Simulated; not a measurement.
# V_Th in ThSiO4 (I4_1/amd), charge −3

Aim: the structure, spin and electronic states of V_Th in ThSiO4 (I4_1/amd) with charge −3. The model is a cell of 96 host atoms with 1 Th taken out.

Program: an electronic-structure code. Level of theory: plane-wave PAW DFT, PBEsol; relaxation and single points of a defect supercell at fixed charge in a uniform background. Results are calculated unless marked as measured.

### 1. The structure

The cell holds 95 atoms: 15 Th, 16 Si and 64 O. Cell: a = 11.891 Å, b = 11.891 Å, c = 11.891 Å, α = 106.3°, β = 106.3°, γ = 116.0°. It derives from ThSiO4 (space group I4_1/amd). Nearest the centre at fractional (0.750, 0.750, 0.500): O94 at 2.36 Å, O79 at 2.36 Å, O89 at 2.36 Å, O82 at 2.36 Å, O56 at 2.45 Å, O48 at 2.45 Å, O88 at 2.45 Å, O81 at 2.45 Å. The cell carries charge −3.

Screening for the image-charge correction: ε∞ = (3.70, 3.70, 3.93), ε0 = (13.49, 13.49, 12.00), from a response run on this crystal (DFPT, PBEsol) at that run's own cell.

The cell's shortest repeat is 11.9 Å.

The run is spin-polarised, with the moment locked to 1 μB.

### 2. Geometry, PBEsol

Each atom starts 0.05 Å or so off its site in a random direction: a symmetric start keeps its symmetry, and would miss off-centre moves and Jahn–Teller distortions. Forces are taken at the zone centre alone. The cell holds 3 electrons more than the neutral one, with a uniform background that keeps it neutral on the whole. The electron count is odd, so at least one spin is unpaired; this run locks the moment at 1 μB.

qm3_M1.relax/input.yaml

```yaml
crystal:
  lattice:
    - [-3.56516472, 3.56516472, 3.15100378]
    - [3.56516472, -3.56516472, 3.15100378]
    - [3.56516472, 3.56516472, -3.15100378]
  atoms:
    - { symbol: Th, position: [0.5, 0.5, 0.0] }
    - { symbol: Th, position: [0.25, 0.75, 0.5] }
    - { symbol: Si, position: [0.0, 0.0, 0.0] }
    - { symbol: Si, position: [0.75, 0.25, 0.5] }
    - { symbol: O, position: [0.166937, 0.344175, 0.177237] }
    - { symbol: O, position: [0.7397, 0.416937, 0.322763] }
    - { symbol: O, position: [0.094175, 0.416937, 0.677237] }
    - { symbol: O, position: [0.166937, 0.9897, 0.822763] }
    - { symbol: O, position: [0.655825, 0.833063, 0.822763] }
    - { symbol: O, position: [0.583063, 0.2603, 0.677237] }
    - { symbol: O, position: [0.583063, 0.905825, 0.322763] }
    - { symbol: O, position: [0.0103, 0.833063, 0.177237] }
  supercell: [2, 2, 2]
  defects: [{ vacancy: 84 }]
total_charge: -3
basis:
  ecutwfc: 420
  xc_grid: 2
hamiltonian:
  xc: pbesol
  pseudopotentials: { kind: paw, paw: { folder: soft_1 }, xc_functional: pbe }
kpoints:
  mp_grid: { grid: [1, 1, 1] }
magnetization:
  spin_polarized: true
  initial_magnetization: 1
  spin_locking: { lock_magnetization: hard }
scf:
  occupations: { method: fixed }
  max_iter: 60
output:
  forces: true
  charged_corrections:
    epsilon: [3.7, 3.7, 3.93]
    static_epsilon: [13.49, 13.49, 12.0]
    defect_position: [0.75, 0.75, 0.5]
relax:
  f_tol: 0.02
  max_steps: 60
  random_displacement: { amplitude: 0.05, seed: 3244 }
checkpoint:
  write: "../qm3_M1.relax.run"
  compress: false
  write_wavefunctions: true
  write_every: 100000
```

Command:

```console
$ dft run input.yaml --threads 4 --pin off --max-ram 17899MiB --backend cpu --events-out ev --progress --plain --runs-dir out
```

Numbers of over 12 decimals in the logs are rounded to 6 here.

The program printed:

```text
[... repeated set-up lines and file paths are left out, and long positions are rounded to six places ...]
Engine: dft, aarch64-unknown-linux-gnu
Pseudopotentials: kind: paw
Pseudopotential: Th, paw, valence charge 12, recommended cutoff 420 eV (normal), soft_1/Th.paw
Pseudopotential: Si, paw, valence charge 4, recommended cutoff 420 eV (normal), soft_1/Si.paw
Pseudopotential: O, paw, valence charge 6, recommended cutoff 420 eV (normal), soft_1/O.paw
Functional definition: PBEsol
  exchange = pbesol_x
  correlation = pbesol_c
Crystal: 95 atoms, lattice volume = 1281.617 Å³
Basis set: ecut = 420 eV, 25017 PW (Γ), exchange–correlation on 160×160×160 points (8 copies of the dense FFT grid, shifted against one another)
Bands: 411, of which v1, the nominal top of the filled ones, is band 316 counted from 1 (315 counted from 0)
Symmetry: 1 space group operations
k-points: 1
Non-local potential: Th, projectors of the file, l = 0: 3, l = 1: 2, l = 2: 2, l = 3: 3
Non-local potential: Si, projectors of the file, l = 0: 2, l = 1: 2, l = 2: 1
Non-local potential: O, projectors of the file, l = 0: 2, l = 1: 2, l = 2: 1
PAW form: soft (Blöchl's): semilocal exchange-correlation on the pseudo side does not see the compensation charge
PAW frozen core: Th, regenerated for the run's functional, and the local potential with it (the file was generated under x = pbe(κ = 0.804, μ = 0.219515), c = pbe(β = 0.066725))
PAW frozen core: Si, regenerated for the run's functional, and the local potential with it (the file was generated under x = pbe(κ = 0.804, μ = 0.219515), c = pbe(β = 0.066725))
PAW frozen core: O, regenerated for the run's functional, and the local potential with it (the file was generated under x = pbe(κ = 0.804, μ = 0.219515), c = pbe(β = 0.066725))
PAW one-centre angular grid: Th, 590 points (default); XC on 64 Gauss nodes
PAW one-centre angular grid: Si, 110 points (default); XC on 64 Gauss nodes
PAW one-centre angular grid: O, 110 points (default); XC on 64 Gauss nodes
Initial density: superposition of atomic densities (chi_scale 0.1, normalization cell, long waves kept (reshape's long-wave potential 0.46 eV rms))
Starting moments: Σ|m| = 1 μB on 95 of 95 sites
Initial wavefunctions: pseudopotential atomic-orbital guess
Functional: x = pbesol(κ = 0.804, μ = 0.123457), c = pbesol(β = 0.046)
SCF iter   1: F=—  HF=-241903.151235 eV  |F-HF|=—  |Δ(HF+E_count)|=         —  Δρ=3.36e-2 (↑3.12e-2 ↓3.36e-2)  dr2=9.54e1  dr2_m=3.13e-1  M=1.000 μB ∫|m|=1.068 μB  β_m=0.30  ethr=3.10e-3  ⟨swp⟩=4.0  Hψ=2686  notcnv=0  defer=168
preconditioner: auto → Resta (q_TF=auto, 2.424 Å⁻¹)  ε∞=5.8  [insulator: Δε(μ)=0.025 eV  Ē_g=11.572 eV  n_scr=296 (ndim 8)  ℏωp=25.4 eV  f_vac=0.003  ε∞_Penn≈5.8]
spin=Collinear: Resta preconditioning applied to the charge; magnetization (m = ρ↑ − ρ↓) channel mixes plain (no charge-response kernel on spin).
SCF iter   2: F=—  HF=-241890.667369 eV  |F-HF|=—  |Δ(HF+E_count)|=    1.25e1  Δρ=2.51e-2 (↑2.22e-2 ↓2.51e-2)  dr2=4.45e1  dr2_m=4.15e-1  M=1.000 μB ∫|m|=1.099 μB  β_m=0.54  ethr=3.10e-3  ⟨swp⟩=3.0  Hψ=1251  notcnv=0  defer=180
SCF iter   3: F=—  HF=-241885.681177 eV  |F-HF|=—  |Δ(HF+E_count)|=    4.99e0  Δρ=3.16e-2 (↑1.76e-2 ↓3.16e-2)  dr2=3.36e1  dr2_m=9.40e-1  M=1.000 μB ∫|m|=1.201 μB  β_m=0.45  ethr=3.10e-3  ⟨swp⟩=5.0  Hψ=1830  notcnv=0  defer=184
SCF iter   4: F=—  HF=-241881.266382 eV  |F-HF|=—  |Δ(HF+E_count)|=    4.41e0  Δρ=1.95e-2 (↑5.22e-3 ↓1.95e-2)  dr2=8.84e0  dr2_m=8.81e-1  M=1.000 μB ∫|m|=1.281 μB  β_m=0.52  ethr=3.10e-3  ⟨swp⟩=5.0  Hψ=1403  notcnv=0  defer=183
SCF iter   5: F=—  HF=-241880.489025 eV  |F-HF|=—  |Δ(HF+E_count)|=   7.77e-1  Δρ=1.63e-2 (↑4.66e-3 ↓1.63e-2)  dr2=5.70e0  dr2_m=6.61e-1  M=1.000 μB ∫|m|=1.194 μB  β_m=0.51  ethr=1.40e-3  ⟨swp⟩=3.0  Hψ=1339  notcnv=0  defer=186
SCF iter   6: F=—  HF=-241880.307905 eV  |F-HF|=—  |Δ(HF+E_count)|=   1.81e-1  Δρ=8.02e-3 (↑2.68e-3 ↓8.02e-3)  dr2=1.56e0  dr2_m=1.89e-1  M=1.000 μB ∫|m|=1.151 μB  β_m=0.59  ethr=9.03e-4  ⟨swp⟩=2.5  Hψ=1232  notcnv=0  defer=186
SCF iter   7: F=—  HF=-241880.373858 eV  |F-HF|=—  |Δ(HF+E_count)|=   6.60e-2  Δρ=9.53e-3 (↑1.29e-3 ↓9.53e-3)  dr2=1.87e0  dr2_m=2.54e-1  M=1.000 μB ∫|m|=1.175 μB  β_m=0.58  ethr=2.47e-4  ⟨swp⟩=3.5  Hψ=1241  notcnv=0  defer=187
SCF iter   8: F=—  HF=-241880.308645 eV  |F-HF|=—  |Δ(HF+E_count)|=   6.52e-2  Δρ=3.42e-3 (↑1.38e-3 ↓3.42e-3)  dr2=2.93e-1  dr2_m=2.61e-2  M=1.000 μB ∫|m|=1.117 μB  β_m=0.53  ethr=2.47e-4  ⟨swp⟩=2.0  Hψ=1002  notcnv=0  defer=185
SCF iter   9: F=—  HF=-241880.301267 eV  |F-HF|=—  |Δ(HF+E_count)|=   7.38e-3  Δρ=6.47e-3 (↑6.73e-4 ↓6.47e-3)  dr2=8.73e-1  dr2_m=1.21e-1  M=1.000 μB ∫|m|=1.141 μB  β_m=0.55  ethr=4.64e-5  ⟨swp⟩=2.5  Hψ=1235  notcnv=0  defer=186  recentre
SCF iter  10: F=—  HF=-241880.427744 eV  |F-HF|=—  |Δ(HF+E_count)|=   1.26e-1  Δρ=1.03e-2 (↑7.87e-4 ↓1.03e-2)  dr2=2.20e0  dr2_m=2.98e-1  M=1.000 μB ∫|m|=1.188 μB  β_m=0.41  ethr=4.64e-5  ⟨swp⟩=4.0  Hψ=1157  notcnv=0  defer=187
SCF iter  11: F=—  HF=-241880.315680 eV  |F-HF|=—  |Δ(HF+E_count)|=   1.12e-1  Δρ=7.63e-3 (↑3.97e-4 ↓7.63e-3)  dr2=1.21e0  dr2_m=1.70e-1  M=1.000 μB ∫|m|=1.164 μB  β_m=0.45  ethr=4.64e-5  ⟨swp⟩=3.0  Hψ=1030  notcnv=0  defer=187
SCF iter  12: F=—  HF=-241880.290869 eV  |F-HF|=—  |Δ(HF+E_count)|=   2.48e-2  Δρ=4.16e-3 (↑1.84e-4 ↓4.16e-3)  dr2=3.29e-1  dr2_m=5.08e-2  M=1.000 μB ∫|m|=1.130 μB  β_m=0.41  ethr=4.64e-5  ⟨swp⟩=2.0  Hψ=672  notcnv=0  defer=182
SCF iter  13: F=—  HF=-241880.298245 eV  |F-HF|=—  |Δ(HF+E_count)|=   7.38e-3  Δρ=7.05e-3 (↑1.43e-4 ↓7.05e-3)  dr2=1.03e0  dr2_m=1.46e-1  M=1.000 μB ∫|m|=1.158 μB  β_m=0.35  ethr=4.64e-5  ⟨swp⟩=1.0  Hψ=745  notcnv=0  defer=183  recentre
SCF iter  14: F=—  HF=-241880.309889 eV  |F-HF|=—  |Δ(HF+E_count)|=   1.16e-2  Δρ=6.72e-3 (↑1.24e-4 ↓6.72e-3)  dr2=9.11e-1  dr2_m=1.32e-1  M=1.000 μB ∫|m|=1.160 μB  β_m=0.68  ethr=4.64e-5  ⟨swp⟩=2.0  Hψ=661  notcnv=0  defer=182
SCF iter  15: F=—  HF=-241880.293743 eV  |F-HF|=—  |Δ(HF+E_count)|=   1.61e-2  Δρ=4.83e-3 (↑1.42e-4 ↓4.83e-3)  dr2=4.66e-1  dr2_m=6.78e-2  M=1.000 μB ∫|m|=1.141 μB  β_m=0.52  ethr=4.64e-5  ⟨swp⟩=2.0  Hψ=648  notcnv=0  defer=181
SCF iter  16: F=—  HF=-241880.292368 eV  |F-HF|=—  |Δ(HF+E_count)|=   1.37e-3  Δρ=4.72e-3 (↑9.15e-5 ↓4.72e-3)  dr2=4.44e-1  dr2_m=6.55e-2  M=1.000 μB ∫|m|=1.139 μB  β_m=0.65  ethr=4.64e-5  ⟨swp⟩=1.0  Hψ=745  notcnv=0  defer=180
SCF iter  17: F=—  HF=-241880.290730 eV  |F-HF|=—  |Δ(HF+E_count)|=   1.64e-3  Δρ=4.70e-3 (↑5.37e-5 ↓4.70e-3)  dr2=4.30e-1  dr2_m=6.49e-2  M=1.000 μB ∫|m|=1.132 μB  β_m=0.53  ethr=4.64e-5  ⟨swp⟩=1.0  Hψ=646  notcnv=0  defer=180
[...]
relax step   1: F+E_penalty+E_count = -241880.29079265 eV  Δ(F+E_penalty+E_count) = +0.000e0 eV  max|allowed force component| = 4.765e0 eV/Å  Δτ_max = 0.0000 Å  (31 SCF iters, dr2 threshold 1.00e-5 eV, accepted)
[... the SCF cycles and remarks between the steps are left out from here to the last step ...]
relax step   2: F+E_penalty+E_count = -241884.43993979 eV  Δ(F+E_penalty+E_count) = -4.149e0 eV  max|allowed force component| = 2.223e0 eV/Å  Δτ_max = 0.1950 Å  (40 SCF iters, dr2 threshold 1.00e-4 eV, accepted)
relax step   3: F+E_penalty+E_count = -241885.87626993 eV  Δ(F+E_penalty+E_count) = -1.436e0 eV  max|allowed force component| = 3.660e-1 eV/Å  Δτ_max = 0.1858 Å  (28 SCF iters, dr2 threshold 1.00e-4 eV, accepted)
relax step   4: F+E_penalty+E_count = -241885.92885644 eV  Δ(F+E_penalty+E_count) = -5.259e-2 eV  max|allowed force component| = 1.813e-1 eV/Å  Δτ_max = 0.0628 Å  (19 SCF iters, dr2 threshold 8.37e-6 eV, accepted)
relax step   5: F+E_penalty+E_count = -241885.93972957 eV  Δ(F+E_penalty+E_count) = -1.087e-2 eV  max|allowed force component| = 1.036e-1 eV/Å  Δτ_max = 0.0228 Å  (45 SCF iters, dr2 threshold 2.05e-6 eV, accepted)
relax step   6: F+E_penalty+E_count = -241885.94247645 eV  Δ(F+E_penalty+E_count) = -2.747e-3 eV  max|allowed force component| = 5.216e-2 eV/Å  Δτ_max = 0.0140 Å  (14 SCF iters, dr2 threshold 2.63e-6 eV, accepted)
relax step   7: F+E_penalty+E_count = -241885.94302322 eV  Δ(F+E_penalty+E_count) = -5.468e-4 eV  max|allowed force component| = 7.844e-3 eV/Å  Δτ_max = 0.0043 Å  (15 SCF iters, dr2 threshold 6.90e-7 eV, accepted)
iter 1 solved again at ethr=1.90e-12 eV; its pass at ethr=3.10e-3 eV (dr2=1.20e-8 eV) is discarded
SCF iter   1: F=—  HF=-241885.943023 eV  |F-HF|=—  |Δ(HF+E_count)|=         —  Δρ=8.06e-7 (↑2.25e-7 ↓8.06e-7)  dr2=1.48e-8  dr2_m=1.57e-9  M=1.000 μB ∫|m|=1.128 μB  β_m=0.30  ethr=1.90e-12  ⟨swp⟩=2.5  Hψ=2462  notcnv=0  defer=175
SCF iter   2: F=—  HF=-241885.943023 eV  |F-HF|=—  |Δ(HF+E_count)|=   3.79e-8  Δρ=2.57e-5 (↑1.78e-7 ↓2.57e-5)  dr2=1.28e-5  dr2_m=1.92e-6  M=1.000 μB ∫|m|=1.128 μB  β_m=0.16  ethr=1.90e-12  ⟨swp⟩=3.0  Hψ=1678  notcnv=0  recentre
iter 3 did not close the SCF: its close was put off for a magnetic moment that had not settled (scf_convergence_deferred on its scf_iter line)
SCF iter   3: F=-241885.943023 eV  HF=-241885.943023 eV  |F-HF|=6.91e-8  |Δ(HF+E_count)|=   3.78e-8  Δρ=2.00e-6 (↑1.60e-7 ↓2.00e-6)  dr2=8.11e-8  dr2_m=1.14e-8  M=1.000 μB ∫|m|=1.128 μB  β_m=0.12  ethr=1.90e-12  ⟨swp⟩=1.0  Hψ=1858  notcnv=0
SCF iter   4: F=-241885.943023 eV  HF=-241885.943023 eV  |F-HF|=2.12e-9  |Δ(HF+E_count)|=  2.04e-10  Δρ=4.24e-7 (↑1.04e-7 ↓4.24e-7)  dr2=3.17e-9  dr2_m=5.82e-10  M=1.000 μB ∫|m|=1.128 μB  ethr=1.90e-12  ⟨swp⟩=1.0  Hψ=1477  notcnv=0
SCF 8 converged in 4 iterations: F = -241885.943023 eV  dr2 = 3.17e-9
relax step   8: F+E_penalty+E_count = -241885.94302323 eV  Δ(F+E_penalty+E_count) = -9.459e-9 eV  max|allowed force component| = 7.835e-3 eV/Å  Δτ_max = 0.0000 Å  (4 SCF iters, accepted)
NSCF: frozen V_eff on 1 k-points
the band table was solved once a step of the walk had ended and its energy, with any forces and stress, was formed, with the checks that follow a solve (3756 applications of the Hamiltonian). They found nothing against the state; [...]
SCF converged after 4 iterations
Magnetization: 1.0000 μB (316.0000 up, 315.0000 down)
Absolute magnetization: 1.1308 μB (∫|ρ↑−ρ↓|, with the PAW one-centre terms)
Spin contamination: 0.0009 ħ² per cell (⟨S²⟩ above its minimum at these occupations)
Per-site moments (μB) at R_I (Å): [(-3.084250711340958e-5, 0.961670), (-1.4668807512974283e-5, 0.967881), (-1.3328571933262684e-6, 0.674723), [... 92 left out ...]
Free energy (F): -241885.943023 eV
Harris-Foulkes:  -241885.943023 eV  (|F-HF|=2.12e-9)
Internal energy: -241885.943023 eV  (E = F + TS)
E sigma→0 (E₀):  -241885.943023 eV
Fermi energy:    7.286576 (↑ 7.145414, ↓ 7.286576) eV
--- Per-component energies (eV) ---
  E_band       = -1025.556709
  E_kinetic    = 15007.369060
  E_local      = -31589.134156  (includes V_loc(G=0)·N_el)
  E_nonlocal   = 5986.675302
  E_hartree    = 11239.078476
  E_xc         = -14405.983089
  E_vxc        = -9358.913280  (∫ρ·V_xc dr)
  E_paw        = -193122.119910  (= ΣΔE_a)
  E_vpaw       = -3549.761291  (= ΣTr[D̂ρ^β])
  E_aug_tail   = 0.050440  (compensation charges beyond the density's cutoff)
  E_ewald      = -35006.699146
  E_core_change = 4.819999  (= ΣΔE_core)
  E_smearing   = -0.000000  (= −TS)
  E_closure    = -0.000000  (closes the sum)
  E_deformation_potential = -50.803250  (in the stress; not in F)
  Σ components = -241885.943023   (vs F -241885.943023, Δ=0.00e0)
--- Forces (eV/Å), atoms counted from 1 ---
  atom   1  Th     0.00187355    -0.00275068     0.00046632
  atom   2  Th     0.00137637     0.00133999    -0.00179754
  [... 12 atoms left out ...]
  atom  15  Si     0.00241798     0.00072205     0.00732961
  [... 32 atoms left out ...]
  atom  48  O     -0.00746801    -0.00337699    -0.00054528
  [... 7 atoms left out ...]
  atom  56  O      0.00573444     0.00102536    -0.00210460
  [... 22 atoms left out ...]
  atom  79  O      0.00191298    -0.00189853    -0.00098380
  [... 1 atom left out ...]
  atom  81  O      0.00577213     0.00703388     0.00421856
  atom  82  O     -0.00413722     0.00092974    -0.00056634
  [... 3 atoms left out ...]
  atom  86  Si     0.00219731     0.00104832    -0.00783597
  [... 1 atom left out ...]
  atom  88  O     -0.00616721    -0.00195518    -0.00093552
  atom  89  O     -0.00170795     0.00348872    -0.00100092
  [... 4 atoms left out ...]
  atom  94  O      0.00157701    -0.00342676     0.00256124
  [... 1 atom left out ...]
  max |Σ_I F_I| component: 4.77e-5 eV/Å
--- Charged-cell corrections in eV (Makov–Payne, q = -3.000 e, ε = [13.490, 13.490, 12.000]) ---
  F (periodic)     = -241885.943023  (uncorrected; the corrections below are reported, never added to it)
  E_corr1          = +1.327998  (monopole, q²α_M/2ε̄L, of the cell on which ε is isotropic)
  F Makov-Payne    = -241884.615025  (F + E_corr1; no measured alignment; for a localised charge, not one spread in a band: unchecked)
  no potential alignment in this run, which stands beside a crystal: run the host's input off dft write-host-input, and read the two finished runs by dft place-levels (neither reads a slab, a wire or a sheet, whose cell leaves a vacuum)
--- Band table (eV) ---
  k-point 0 ↑: bands = ["-29.5499", "-29.5446", "-29.5417", "-29.5367", [... 403 left out ...] "13.3236", "13.3241", "13.3254", "13.3423"]
  k-point 0 ↓: bands = ["-29.5499", "-29.5446", "-29.5417", "-29.5368", [... 403 left out ...] "13.3249", "13.3254", "13.3267", "13.3435"]
--- Relaxed structure (8 steps of the walk, 8 accepted, 0 SCFs on fresh bases) ---
  F+E_penalty+E_count = -241885.94302323 eV   max|allowed force component| = 7.835e-3 eV/Å
  atoms:
    - { symbol: Th, position: [0.250323, 0.248459, -0.000333] }
    - { symbol: Th, position: [0.122709, 0.372935, 0.249670] }
    [... 12 atoms left out ...]
    - { symbol: Si, position: [-8.499539622777719e-5, 2.5677898714299152e-5, 0.499561] }
    [... 32 atoms left out ...]
    - { symbol: O, position: [0.026924, 0.931696, 0.594523] }
    [... 7 atoms left out ...]
    - { symbol: O, position: [0.567169, 0.471799, 0.404794] }
    [... 22 atoms left out ...]
    - { symbol: O, position: [0.536060, 0.704834, 0.329359] }
    [... 1 atom left out ...]
    - { symbol: O, position: [0.836613, 0.932098, 0.404663] }
    - { symbol: O, position: [0.792490, 0.623773, 0.329482] }
    [... 3 atoms left out ...]
    - { symbol: Si, position: [0.498698, 0.498751, 0.499627] }
    [... 1 atom left out ...]
    - { symbol: O, position: [0.566538, 0.662036, 0.594512] }
    - { symbol: O, position: [0.874941, 0.706316, 0.669848] }
    [... 4 atoms left out ...]
    - { symbol: O, position: [0.793999, 0.962687, 0.669978] }
    [... 1 atom left out ...]
```

Elapsed: 5.1 min, on 4 threads of Arm Neoverse V2, shared host; peak memory 3.1 GiB; 20 min of CPU time.

The steps of the relaxation:

```tsv
step	energy less that of the first step (eV)	largest force component (eV/Å)
1	0.0000	4.7647
2	-4.1491	2.2233
3	-5.5855	0.3660
4	-5.6381	0.1813
5	-5.6489	0.1036
6	-5.6517	0.0522
7	-5.6522	0.0078
8	-5.6522	0.0078
```

The atoms that moved most (Å, from the sites as typed, ahead of the random displacement, the mean shift of all atoms taken out):

```tsv
atom	dx	dy	dz	length
O88	0.093	-0.004	-0.202	0.222
O81	0.003	-0.094	0.201	0.222
O48	-0.003	0.092	0.201	0.221
O56	-0.093	0.004	-0.201	0.221
Th38	0.003	-0.169	-0.083	0.188
Th50	0.168	-0.002	0.083	0.187
Th85	-0.168	0.003	0.083	0.187
Th74	-0.003	0.167	-0.083	0.186
```

The largest force component ends at 0.0078 eV/Å, within the tolerance of 0.02 eV/Å. The energy fell by 5.65 eV, counted from the randomly displaced start.

The atoms nearest to the centre after the run:

```tsv
atom	distance (Å)
O94	2.476
O89	2.477
O82	2.480
O79	2.484
O48	2.664
O81	2.667
O88	2.675
O56	2.676
```

(Continued in part 2 of 2.)

[Logs are printed without paths, hosts, clocks, repeated set-up lines and the standing remarks that a program may print on its own settings, such as how far it seeks lower states.]

[Hosts, paths, dates, database ids (printed as entryN), source tags and the programs' standing remarks are cut or masked in the printed files.]

[A defect's name tells the site on which it was built; relaxed atoms can leave that site.]

[For some hosts the program warned that the k-mesh of the response run may be too coarse for force constants and the static dielectric constant; such warnings are not shown here.]
